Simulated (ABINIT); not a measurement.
# Ta (Im-3m): electron-phonon coupling

How strong is the electron-phonon coupling in Ta (Im-3m)?

Method: DFT LDA, scalar-relativistic, plane waves, PseudoDojo norm-conserving pseudopotentials, in ABINIT 10.8.3.

Report form: the programs' logs are mostly left out.

### Step 1. The structure

The structure is cubic, space group Im-3m (No. 229). The conventional cell has a = 3.303 Å, b = 3.303 Å, c = 3.303 Å, α = 90.00°, β = 90.00°, γ = 90.00°. Nearest to Ta lie 8 Ta at 2.86 Å.

### Step 2. A first look

A first run with smearing and empty bands tells whether the crystal has a gap, which decides between fixed occupations and smearing later on.

probe.abi

```
# ground state
tolvrs 1.0d-08
prtden 1
prtwf 1

# basis, mesh and filling
ecut 25.0
ngkpt 8 8 8
nshiftk 1
shiftk 0.0 0.0 0.0
istwfk *1
occopt 7
tsmear 0.005
nband 12
nstep 100
diemac 9.0
prtebands 0
prtgsr 0

# cell and atoms
acell 3*1.0 Angstrom
rprim 
    -1.65128 1.65128 1.65128
    1.65128 -1.65128 1.65128
    1.65128 1.65128 -1.65128
ntypat 1
znucl 73
natom 1
typat 1
xred 
    0.0 0.0 0.0
pp_dirpath "./pseudo"
pseudos "Ta.upf"
```

Launch:

```sh
$ OMP_NUM_THREADS=1 mpirun -n 4 abinit probe.abi > probe.log
```

Elapsed: 3.4 s, on 4 MPI ranks of Intel Xeon Platinum 8375C at 2.90GHz (Ice Lake), shared host; 13 s of CPU time.

Numbers from this step:

* volume per atom: 18.01 Å³
* pressure: -12.47 GPa
* gap on the k-mesh: 0 eV

No gap opens on this mesh, so smearing is kept; the printed pressure holds the stress of the finite basis too.

### Step 3. Relaxing the cell and atoms

The harmonic expansion needs vanishing forces, and a free crystal bears no stress, so cell and atoms are brought to rest. Stress is more sensitive to the basis than forces are: the last 3 Ha under the cutoff are smoothed with ecutsm, and the cutoff is raised above that of the later runs.

relax.abi

```
# relaxation
ionmov 2
optcell 2
dilatmx 1.08
ntime 40
tolmxf 1.0d-05
tolvrs 1.0d-14
prtwf 0
prtden 0
chksymtnons 0

# basis, mesh and filling
ecut 32.0
ecutsm 3.0
ngkpt 12 12 12
nshiftk 1
shiftk 0.0 0.0 0.0
istwfk *1
occopt 7
tsmear 0.01
nband 12
nstep 100
diemac 1000000.0
prtebands 0
prtgsr 0

# cell and atoms
acell 3*1.0 Angstrom
rprim 
    -1.65128 1.65128 1.65128
    1.65128 -1.65128 1.65128
    1.65128 1.65128 -1.65128
ntypat 1
znucl 73
natom 1
typat 1
xred 
    0.0 0.0 0.0
pp_dirpath "./pseudo"
pseudos "Ta.upf"
```

Launch:

```sh
$ OMP_NUM_THREADS=1 mpirun -n 4 abinit relax.abi > relax.log
```

It took 34 s on 4 MPI ranks; 2.3 min of CPU time.

Step by step:

```
step  energy less that of the first step (eV)  largest force (eV/Å)  volume (Å³)
   1                                   0.0000                0.0000        18.01
   2                                  -0.0268                0.0000        17.44
   3                                  -0.0324                0.0000        17.03
   4                                  -0.0324                0.0000        17.06
   5                                  -0.0324                0.0000        17.06
```

```
conventional cell, symmetrised  before  after  change
                         a (Å)   3.303  3.243  -1.8 %
                         b (Å)   3.303  3.243  -1.8 %
                         c (Å)   3.303  3.243  -1.8 %
              volume (Å³/atom)   18.01  17.06  -5.3 %
```

Final coordinates:

```xyz
1
Lattice="-1.6216 1.6216 1.6216 1.6216 -1.6216 1.6216 1.6216 1.6216 -1.6216" Properties=species:S:1:pos:R:3 pbc="T T T"
Ta    0.0000    0.0000    0.0000
```

This step gave:

| Quantity | Value |
| --- | --- |
| volume per atom | 17.06 Å³ |
| pressure | -1.22e-5 GPa |

The volume changes by -5.3 % in this run and stands -5.3 % from the first cell.

### Step 4. Self-consistent run for the response

First-order wavefunctions inherit every error of the ground state, hence the very tight tolvrs. Smearing stays on, as the first look found no gap above 0.3 eV.

gs.abi

```
# ground state
tolvrs 1.0d-16
prtden 1
prtwf 1

# basis, mesh and filling
ecut 25.0
ngkpt 12 12 12
nshiftk 1
shiftk 0.0 0.0 0.0
istwfk *1
occopt 7
tsmear 0.01
nband 12
nstep 100
diemac 1000000.0
prtebands 0
prtgsr 0

# cell and atoms
acell 3*1.0 Angstrom
rprim 
    -1.621580444 1.621580444 1.621580444
    1.621580444 -1.621580444 1.621580444
    1.621580444 1.621580444 -1.621580444
ntypat 1
znucl 73
natom 1
typat 1
xred 
    0.0 0.0 0.0
pp_dirpath "./pseudo"
pseudos "Ta.upf"
```

Launch:

```sh
$ OMP_NUM_THREADS=1 mpirun -n 4 abinit gs.abi > gs.log
```

Elapsed: 6.5 s, on 4 MPI ranks.

This step gave:

| Quantity | Value |
| --- | --- |
| pressure | -0.5861 GPa |

The cell stands at -0.59 GPa: the relaxation ran with a smoothed and higher cutoff, and the difference is a stress of the finite basis.

### Step 5. Zone-centre response

At q = 0 one unit cell holds all displacements. The response is solved for single atoms along the cell's directions, and symmetry skips those that follow from others. The crystal is treated as a metal, which screens a static field, so no field response is asked.

dfpt_gamma.abi

```

# common to the responses
getwfk_filepath "gso_WFK"
kptopt 2
nqpt 1
qpt 0.0 0.0 0.0
asr 0
chneut 0

# displacements
rfphon 1
rfatpol 1 1
rfdir 1 1 1
tolvrs 1.0d-10
prtwf 0
prtpot 1

# basis, mesh and filling
ecut 25.0
ngkpt 12 12 12
nshiftk 1
shiftk 0.0 0.0 0.0
istwfk *1
occopt 7
tsmear 0.01
nband 12
nstep 100
diemac 1000000.0
prtebands 0
prtgsr 0

# cell and atoms
acell 3*1.0 Angstrom
rprim 
    -1.621580444 1.621580444 1.621580444
    1.621580444 -1.621580444 1.621580444
    1.621580444 1.621580444 -1.621580444
ntypat 1
znucl 73
natom 1
typat 1
xred 
    0.0 0.0 0.0
pp_dirpath "./pseudo"
pseudos "Ta.upf"
```

Launch:

```sh
$ OMP_NUM_THREADS=1 mpirun -n 4 abinit dfpt_gamma.abi > dfpt_gamma.log
```

It took 12 s on 4 MPI ranks.

With one atom there are acoustic modes alone, which should vanish; they come out at 4.25 cm⁻¹ in size, the error that the sum rule removes later.

### Step 6. Phonons on a q mesh

Linear response treats each wavevector of the 4×4×4 mesh in the unit cell; the first-order potentials are kept for the electron-phonon matrix elements.

dfpt_q.abi

```
ndtset 7

# wavevectors
qpt1 0.25 0.0 0.0
qpt2 0.5 0.0 0.0
qpt3 0.25 0.25 0.0
qpt4 0.25 0.25 0.25
qpt5 -0.25 0.25 0.25
qpt6 0.5 0.5 0.25
qpt7 0.5 0.5 0.5

# displacements
getwfk_filepath "gso_WFK"
getwfq_filepath "gso_WFK"
kptopt 3
nqpt 1
rfphon 1
rfatpol 1 1
rfdir 1 1 1
tolvrs 1.0d-10
prtwf 0
prtpot 1

# basis, mesh and filling
ecut 25.0
ngkpt 12 12 12
nshiftk 1
shiftk 0.0 0.0 0.0
istwfk *1
occopt 7
tsmear 0.01
nband 12
nstep 100
diemac 1000000.0
prtebands 0
prtgsr 0

# cell and atoms
acell 3*1.0 Angstrom
rprim 
    -1.621580444 1.621580444 1.621580444
    1.621580444 -1.621580444 1.621580444
    1.621580444 1.621580444 -1.621580444
ntypat 1
znucl 73
natom 1
typat 1
xred 
    0.0 0.0 0.0
pp_dirpath "./pseudo"
pseudos "Ta.upf"
```

Launch:

```sh
$ OMP_NUM_THREADS=1 mpirun -n 4 abinit dfpt_q.abi > dfpt_q.log
```

Wall time 15 min (4 MPI ranks); 61 min of CPU time.

This step gave:

```yaml
lowest_mode_on_the_q_mesh_acoustic_ones_at_the_zone_centre_apart: 68.2 cm⁻¹
```

Frequencies (cm⁻¹) before the sum rule at the irreducible wavevectors but Γ, which is solved apart; negative means imaginary. Frequencies by wavevector:

```
  q (fractions)  star  mode 1  mode 2  mode 3
       0.25 0 0    12    68.2   74.52   117.5
        0.5 0 0     6   101.7   144.9   154.2
    0.25 0.25 0    24   99.92   109.3   159.6
 0.25 0.25 0.25     2   134.6   134.6   134.6
-0.25 0.25 0.25     6   104.1   104.1   152.5
   0.5 0.5 0.25    12   120.4   155.4     159
    0.5 0.5 0.5     1   175.7   175.7   175.7
```

### Step 7. Interpolated phonon bands

anaddb transforms the dynamical matrices to force constants and back along the path; points of the mesh come back as solved, but for the sum rule and, in polar crystals, the LO-TO term at Γ; the rest is interpolation.

anaddb.abi

```
ddb_filepath "all_DDB"
output_file "anaddb.abo"
outdata_prefix "anaddb"
ifcflag 1
ngqpt 4 4 4
nqshft 1
q1shft 0.0 0.0 0.0
asr 1
chneut 0
dipdip 0
dipquad 0
quadquad 0
enunit 0
eivec 0
nph1l 62
qph1l 
    0.0 0.0 0.0 1.0
    0.05 -0.05 0.05 1.0
    0.1 -0.1 0.1 1.0
    0.15 -0.15 0.15 1.0
    0.2 -0.2 0.2 1.0
    0.25 -0.25 0.25 1.0
    0.3 -0.3 0.3 1.0
    0.35 -0.35 0.35 1.0
    0.4 -0.4 0.4 1.0
    0.45 -0.45 0.45 1.0
    0.5 -0.5 0.5 1.0
    0.45 -0.45 0.5 1.0
    0.4 -0.4 0.5 1.0
    0.35 -0.35 0.5 1.0
    0.3 -0.3 0.5 1.0
    0.25 -0.25 0.5 1.0
    0.2 -0.2 0.5 1.0
    0.15 -0.15 0.5 1.0
    0.1 -0.1 0.5 1.0
    0.05 -0.05 0.5 1.0
    0.0 0.0 0.5 1.0
    0.0 0.0 0.45 1.0
    0.0 0.0 0.4 1.0
    0.0 0.0 0.35 1.0
    0.0 0.0 0.3 1.0
    0.0 0.0 0.25 1.0
    0.0 0.0 0.2 1.0
    0.0 0.0 0.15 1.0
    0.0 0.0 0.1 1.0
    0.0 0.0 0.05 1.0
    0.0 0.0 0.0 1.0
    0.025 0.025 0.025 1.0
    0.05 0.05 0.05 1.0
    0.075 0.075 0.075 1.0
    0.1 0.1 0.1 1.0
    0.125 0.125 0.125 1.0
    0.15 0.15 0.15 1.0
    0.175 0.175 0.175 1.0
    0.2 0.2 0.2 1.0
    0.225 0.225 0.225 1.0
    0.25 0.25 0.25 1.0
    0.275 0.175 0.275 1.0
    0.3 0.1 0.3 1.0
    0.325 0.025 0.325 1.0
    0.35 -0.05 0.35 1.0
    0.375 -0.125 0.375 1.0
    0.4 -0.2 0.4 1.0
    0.425 -0.275 0.425 1.0
    0.45 -0.35 0.45 1.0
    0.475 -0.425 0.475 1.0
    0.5 -0.5 0.5 1.0
    0.25 0.25 0.25 1.0
    0.225 0.225 0.275 1.0
    0.2 0.2 0.3 1.0
    0.175 0.175 0.325 1.0
    0.15 0.15 0.35 1.0
    0.125 0.125 0.375 1.0
    0.1 0.1 0.4 1.0
    0.075 0.075 0.425 1.0
    0.05 0.05 0.45 1.0
    0.025 0.025 0.475 1.0
    0.0 0.0 0.5 1.0
```

mrgddb.in

```
all_DDB
merged
8
dfpt_gammao_DDB
dfpt_qo_DS1_DDB
dfpt_qo_DS2_DDB
dfpt_qo_DS3_DDB
dfpt_qo_DS4_DDB
dfpt_qo_DS5_DDB
dfpt_qo_DS6_DDB
dfpt_qo_DS7_DDB
```

Launch:

```sh
$ mrgddb < mrgddb.in > mrgddb.log
$ OMP_NUM_THREADS=1 anaddb anaddb.abi > anaddb.log
```

Run time: 0.64 s. Hardware: 1 thread.

This step gave:

```yaml
lowest_frequency_on_the_path: 0 cm⁻¹
```

Anaddb. Phonon branches along the path, in cm⁻¹:

```
    point  branch 1  branch 2  branch 3
        Γ         0         0         0
  halfway       104       104       152
        H       176       176       176
  halfway       120       155       159
        N       102       145       154
  halfway        68        74       117
        Γ         0         0         0
  halfway        68        68       145
        P       134       134       134
  halfway       112       148       148
        H       176       176       176
jump to P       134       134       134
  halfway       104       130       156
        N       102       145       154
```

All branches are real along the path.

### Step 8. Sums over the zone

Sums over the zone need many more wavevectors than were solved, so the interpolation is sampled on a dense mesh.

anaddb.abi

```
ddb_filepath "all_DDB"
output_file "anaddb.abo"
outdata_prefix "anaddb"
ifcflag 1
ngqpt 4 4 4
nqshft 1
q1shft 0.0 0.0 0.0
asr 1
chneut 0
dipdip 0
dipquad 0
quadquad 0
prtdos 2
ng2qpt 20 20 20
dosdeltae 4.5563e-06
ntemper 11
temperinc 100.0
tempermin 0.0
```

Launch:

```sh
$ OMP_NUM_THREADS=1 anaddb anaddb.abi > anaddb.log
```

Elapsed: 0.74 s, on 1 thread.

Read from the output:

- share of modes beyond 3i cm⁻¹ on the dense interpolated mesh: 0
- zero-point energy per atom: 22.34 meV
- heat capacity at 300 K: 24.22 J/(mol atoms K)
- vibrational entropy at 300 K: 40.40 J/(mol atoms K)

The phonon density of states has structure finer than the step of the table below, so its rows give means over 10 cm⁻¹, whole bins alone (the curve runs from -30 to 206 cm⁻¹). Peaks (cm⁻¹: height): 100.0: 0.0588, 153.0: 0.121.

Tetrahedra. The phonon density of states by wavenumber; means over each step:

wavenumber (cm⁻¹), phonon density of states (1/cm⁻¹/cell) and a bar:
```
      -10      0.000 
        0      0.000 
       10      0.000 
       20      0.002 #
       30      0.002 #
       40      0.004 ##
       50      0.005 ###
       60      0.007 ####
       70      0.010 #####
       80      0.013 #######
       90      0.020 ###########
      100      0.041 ######################
      110      0.024 #############
      120      0.020 ###########
      130      0.026 ##############
      140      0.026 ##############
      150      0.056 ##############################
      160      0.038 ####################
      170      0.005 ###
      180      0.000 
      190      0.000
```

Harmonic thermodynamic functions per atom, summed over the density of states scaled to three modes an atom; melting is ignored. Thermodynamic functions:

```
T (K)  F_vib (meV/atom)  S (J/mol-atom/K)  C_V (J/mol-atom/K)
    0             22.34                 0                   0
   50             21.55             5.088               10.49
  100             16.12             15.68               19.38
  200              -8.6             30.74               23.35
  300            -45.77              40.4               24.22
  400            -91.45             47.42               24.53
  500            -143.5             52.91               24.68
  600            -200.8             57.42               24.76
  700            -262.3             61.24               24.81
  800            -327.5             64.55               24.84
  900              -396             67.48               24.86
 1000            -467.3              70.1               24.88
```

At 300 K the heat capacity has reached 97 % of the Dulong-Petit value.

### Step 9. Levels on a dense mesh

The coupling is a sum over pairs of states at the Fermi level and needs a much denser mesh than the density does.

nscf.abi

```
# bands on a dense mesh
iscf -2
getden_filepath "gso_DEN"
tolwfr 1.0d-16
nbdbuf 2
prtwf 1

# basis, mesh and filling
ecut 25.0
ngkpt 24 24 24
nshiftk 1
shiftk 0.0 0.0 0.0
istwfk *1
occopt 7
tsmear 0.01
nband 12
nstep 100
diemac 1000000.0
prtebands 0
prtgsr 0

# cell and atoms
acell 3*1.0 Angstrom
rprim 
    -1.621580444 1.621580444 1.621580444
    1.621580444 -1.621580444 1.621580444
    1.621580444 1.621580444 -1.621580444
ntypat 1
znucl 73
natom 1
typat 1
xred 
    0.0 0.0 0.0
pp_dirpath "./pseudo"
pseudos "Ta.upf"
```

Launch:

```sh
$ OMP_NUM_THREADS=1 mpirun -n 4 abinit nscf.abi > nscf.log
```

Wall time 20 s (4 MPI ranks); 78 s of CPU time.

### Step 10. Electron-phonon sums

The double-delta sum over the Fermi surface is done by tetrahedra, which need no width.

eph.abi

```
# electron-phonon driver
optdriver 7
eph_task 1
getwfk_filepath "nscfo_WFK"
getddb_filepath "all_DDB"
getdvdb_filepath "all_DVDB"
ddb_ngqpt 4 4 4
eph_intmeth 2
eph_fsewin 0.15
symdynmat 0
dipdip 0
dipquad 0
quadquad 0
ph_ngqpt 12 12 12
ph_nqshift 1
ph_qshift 0.0 0.0 0.0
ph_intmeth 1
ph_smear 3.0 meV
ph_ndivsm 8
ph_nqpath 6
ph_qpath 
    0.0 0.0 0.0
    0.5 -0.5 0.5
    0.0 0.0 0.5
    0.0 0.0 0.0
    0.25 0.25 0.25
    0.5 -0.5 0.5
prtphdos 0

# basis, mesh and filling
ecut 25.0
ngkpt 24 24 24
nshiftk 1
shiftk 0.0 0.0 0.0
istwfk *1
occopt 7
tsmear 0.01
nband 12
nstep 100
diemac 1000000.0
prtebands 0
prtgsr 0

# cell and atoms
acell 3*1.0 Angstrom
rprim 
    -1.621580444 1.621580444 1.621580444
    1.621580444 -1.621580444 1.621580444
    1.621580444 1.621580444 -1.621580444
ntypat 1
znucl 73
natom 1
typat 1
xred 
    0.0 0.0 0.0
pp_dirpath "./pseudo"
pseudos "Ta.upf"
```

Launch:

```sh
$ mrgdv merge all_DVDB dfpt_gammao_POT1 dfpt_qo_DS1_POT1 dfpt_qo_DS1_POT2 dfpt_qo_DS2_POT1 dfpt_qo_DS2_POT2 dfpt_qo_DS3_POT1 dfpt_qo_DS3_POT3 dfpt_qo_DS4_POT1 dfpt_qo_DS5_POT1 dfpt_qo_DS6_POT1 dfpt_qo_DS6_POT3 dfpt_qo_DS7_POT1
$ OMP_NUM_THREADS=1 mpirun -n 4 abinit eph.abi > eph.log
```

Elapsed: 2.1 min, on 4 MPI ranks; 8.4 min of CPU time.

Read from the output:

```
electron-phonon coupling constant                   : 0.907
density of states at the Fermi level                : 1.267 states/eV/cell
logarithmic mean frequency weighted by the coupling : 167.9 K
```

Couplings of single modes at the solved wavevectors; frequencies and widths converted from Hartree. Mode couplings:

```
  q (fractions)  mode  frequency (cm⁻¹)  lambda  linewidth (GHz)
       0.25 0 0     1              68.1  0.2918               20
       0.25 0 0     2              74.4  0.2302            18.85
       0.25 0 0     3             117.4  0.4498             91.8
        0.5 0 0     1             101.6  0.3512            53.69
        0.5 0 0     2             144.8  0.2519            78.21
        0.5 0 0     3             154.2   1.338            470.6
    0.25 0.25 0     1              99.8  0.2856            42.12
    0.25 0.25 0     2             109.3  0.3272             57.8
    0.25 0.25 0     3             159.5   0.122            45.95
 0.25 0.25 0.25     1             134.5  0.3022            80.89
 0.25 0.25 0.25     2             134.5  0.3022            80.89
 0.25 0.25 0.25     3             134.5  0.3106            83.13
-0.25 0.25 0.25     1             104.1  0.3622            58.03
-0.25 0.25 0.25     2             104.1  0.3618            57.97
-0.25 0.25 0.25     3             152.5  0.2366            81.39
   0.5 0.5 0.25     1             120.3  0.4598            98.52
   0.5 0.5 0.25     2             155.4  0.2412            86.19
   0.5 0.5 0.25     3               159  0.0834            31.17
    0.5 0.5 0.5     1             175.6  0.0293            13.37
    0.5 0.5 0.5     2             175.6  0.0293            13.37
    0.5 0.5 0.5     3             175.6  0.0378            17.25
```

ω_log is not in the output file: it is worked out here from the mode couplings with the weights of the stars. The run also writes an interpolated α²F; it is smeared by 3 meV, which distorts soft spectra, and is not used here.

λ sums to 0.91 on the q mesh, where the acoustic modes at Γ count as zero; the strongest single coupling, 1.3, is that of mode 3 at q = (0.5 0 0) (the Gaussian sums give totals of 0.84 and 0.90).

### Step 11. Coupling on the Fermi surface

The same sum with Gaussians of 0.14 eV shows how far λ hangs on the way of summing.

eph.abi, as its differences from that of step 10:

```diff
@@ -7,3 +7,4 @@
 ddb_ngqpt 4 4 4
-eph_intmeth 2
+eph_intmeth 1
+eph_fsmear 0.005
 eph_fsewin 0.15
```

Launch:

```sh
$ OMP_NUM_THREADS=1 mpirun -n 4 abinit eph.abi > eph.log
```

Run time: 3.2 min. Hardware: 4 MPI ranks; 13 min of CPU time.

Numbers from this step:

```
electron-phonon coupling constant                   : 0.8366
logarithmic mean frequency weighted by the coupling : 164 K
```

(Part 1 of 2 ends here.)

[Host names and launcher messages were left out of these logs when they were recorded.]

[Logs are printed without paths, hosts, clocks, repeated set-up lines and the standing remarks that a program may print on its own settings, such as how far it seeks lower states.]

[Hosts, paths, dates, database ids (printed as entryN), source tags and the programs' standing remarks are cut or masked in the printed files.]
